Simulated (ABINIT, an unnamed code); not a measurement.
## LiTaO3 (R3c): changed settings of a GW run in ABINIT

A base run on LiTaO3 (R3c), then changed inputs.

Method: LDA and many-body steps on it, plane waves, in ABINIT 10.8.3.

Most raw output is cut from this account.

## Step 1: Starting point

Symmetry: R3c, No. 161, trigonal system. The conventional cell has a = 5.154 Å, b = 5.154 Å, c = 13.783 Å, α = 90.00°, β = 90.00°, γ = 120.00°. Nearest to Li lie 6 O at 2.04 to 2.31 Å. Ta has 6 O at 1.91 to 2.07 Å nearest. Nearest to O lie 2 Ta at 1.91 to 2.07 Å and 2 Li at 2.04 to 2.31 Å. Farther neighbours and most contacts between anions are not listed.

The cell and positions come from the Crystallography Open Database and are kept as given unless a step says otherwise. Spin-orbit coupling is left out unless a step names it.

## Step 2: Screening, 4×4×4 mesh, 232 bands, screening to 141.5 eV

This step: ABINIT 10.8.3; RPA screening on LDA, plane waves, norm-conserving pseudopotentials.

The RPA dielectric matrix is built and inverted for each q.

Input file run.abi:

```
acell 3*1.0 Angstrom
rprim 
  2.576999999999 1.487831643701 4.594333333300
  -2.576999999999 1.487831643701 4.594333333300
  -0.000000000000 -2.975663287402 4.594333333300
ntypat 3
znucl 3 73 8
natom 10
typat 1 1 2 2 3 3 3 3 3 3
xred 
  0.280800000000 0.280800000000 0.280800000000
  0.780800000000 0.780800000000 0.780800000000
  0.000900000000 0.000900000000 0.000900000000
  0.500900000000 0.500900000000 0.500900000000
  0.119270000000 0.363700000000 0.726430000000
  0.726430000000 0.119270000000 0.363700000000
  0.363700000000 0.726430000000 0.119270000000
  0.226430000000 0.863700000000 0.619270000000
  0.863700000000 0.619270000000 0.226430000000
  0.619270000000 0.226430000000 0.863700000000
pp_dirpath "pseudos"
pseudos "Li.upf, Ta.upf, O.upf"
ecut 36
ngkpt 4 4 4
nshiftk 1
shiftk 0 0 0
kptopt 1
chksymbreak 0
istwfk *1
occopt 1
irdwfk 1
optdriver 3
nband 232
ecuteps 5.2
inclvkb 2
awtr 1
symchi 1
indata_prefix "in"
outdata_prefix "out"
tmpdata_prefix "tmp"
```

The run is started by

```sh
OMP_NUM_THREADS=1 mpirun -n 16 abinit run.abi > log
```

Elapsed: 5 min, on 16 MPI ranks of Arm Neoverse V2, shared host; peak memory 14 GiB; 80 min of CPU time.

Numbers from this step:

- ε∞ with local fields, on this mesh, along the program's q direction: 4.919
- the same without local fields: 5.345
- plasma frequency: 29.78 eV
- plane waves in the screening matrix: 405

Local fields lower ε∞ by 8 %.

## Step 3: Base

The self-energy is evaluated for the states that the input lists, and the levels follow from it, in one-shot runs by the linearised quasiparticle equation.

This step: G0W0 on LDA, plane waves, norm-conserving pseudopotentials.

Changes to run.abi since step 2:

```diff
@@ -31,8 +31,15 @@
 irdwfk 1
-optdriver 3
+optdriver 4
 nband 232
+gwcalctyp 0
+ecutsigx 36
+symsigma 1
+nkptgw 1
+kptgw 
+  0.0000000000 0.0000000000 0.0000000000
+bdgw 
+  33 36
 ecuteps 5.2
-inclvkb 2
-awtr 1
-symchi 1
+irdscr 1
+ppmodel 1
 indata_prefix "in"
```

Wall time 9.2 s (16 MPI ranks); peak memory 6.5 GiB; 2.4 min of CPU time.

Numbers from this step:

```
G0W0 gap on the points computed              : 5.720 eV
starting gap on the mesh                     : 3.817 eV
k of the valence top                         : 0, 0, 0
k of the conduction bottom                   : 0, 0, 0
Z at the valence top                         : 0.779
Z at the conduction bottom                   : 0.828
least direct G0W0 gap on the computed points : 5.720 eV
```

The gap on the mesh goes from 3.82 eV to 5.72 eV, a correction of +1.90 eV.

## Step 4: Smaller part of the screening matrix

Changes to run.abi since step 3:

```diff
@@ -41,3 +41,3 @@
   33 36
-ecuteps 5.2
+ecuteps 2.6
 irdscr 1
```

It took 4.5 s on 16 MPI ranks; peak memory 4.8 GiB.

This step gave:

| Item | Value |
| --- | --- |
| G0W0 gap on the points computed | 5.858 eV |
| starting gap on the mesh | 3.817 eV |
| k of the valence top | 0, 0, 0 |
| k of the conduction bottom | 0, 0, 0 |
| Z at the valence top | 0.793 |
| Z at the conduction bottom | 0.832 |
| least direct G0W0 gap on the computed points | 5.858 eV |

## Step 5: More bands than the file holds

Changes to run.abi since step 4:

```diff
@@ -32,3 +32,3 @@
 optdriver 4
-nband 232
+nband 1557
 gwcalctyp 0
@@ -41,3 +41,3 @@
   33 36
-ecuteps 2.6
+ecuteps 5.2
 irdscr 1
```

Elapsed: 2.3 s, on 16 MPI ranks; peak memory 0.06 GiB.

The run stopped with an error after 2.3 s.

The program's words: Number of bands stored WFK file is less than required. WFK mband: 569, self-energy nband: 1557

The fault put into this input: more bands than the file holds.

## Step 6: The runs together

Times are wall times on 16 MPI ranks of Arm Neoverse V2, shared host, good to a factor of about two. A run's time includes the screening step that it read.

```csv
run,mesh,bands,screening cutoff (eV),DFT gap (eV),gap on the mesh (eV),direct (eV),ε∞ used,time
base,4×4×4,232,141.5,3.817,5.720,5.720,4.92,5.1 min
smaller part of the screening matrix,4×4×4,232,70.7,3.817,5.858,5.858,4.92,5.1 min
```

## Step 7: Summary of results

```yaml
base: 5.720 eV
smaller_part_of_the_screening_matrix: 5.858 eV
known_limits: not at the basis limit; no spin-orbit coupling
```

**Reading.** Smaller part of the screening matrix: +0.138 eV against base (keys changed: ecuteps). Bands and cutoff are finite, so the gap is not at the basis limit. The miss can reach some tenths of an eV and take either sign; the mesh is an error of its own. In the G0W0 runs levels were corrected at 1 k point alone, so a gap called «on the mesh» is the least over those, and an edge elsewhere would be missed. The many-body steps are scalar-relativistic: spin-orbit coupling is not in them.

[Paths, hosts, dates, memory and timing lines, banners, echoed tables and standing remarks are left out of the program output.]

[Logs are printed without paths, hosts, clocks, repeated set-up lines and the standing remarks that a program may print on its own settings, such as how far it seeks lower states.]

[Runs of the session that timed out or met a known fault of the program may be left out.]

[Hosts, paths, dates, database ids (printed as entryN), source tags and the programs' standing remarks are cut or masked in the printed files.]

[G0W0 gaps are taken among the corrected bands and points alone; a level outside them can change the order at an edge.]

[Where the unnamed code stands beside ABINIT at settings called matched, ABINIT's density can come from a denser mesh and the files from another edition; pairs whose starting gaps differed by over 0.03 eV were left out, so agreement reads better than it is.]
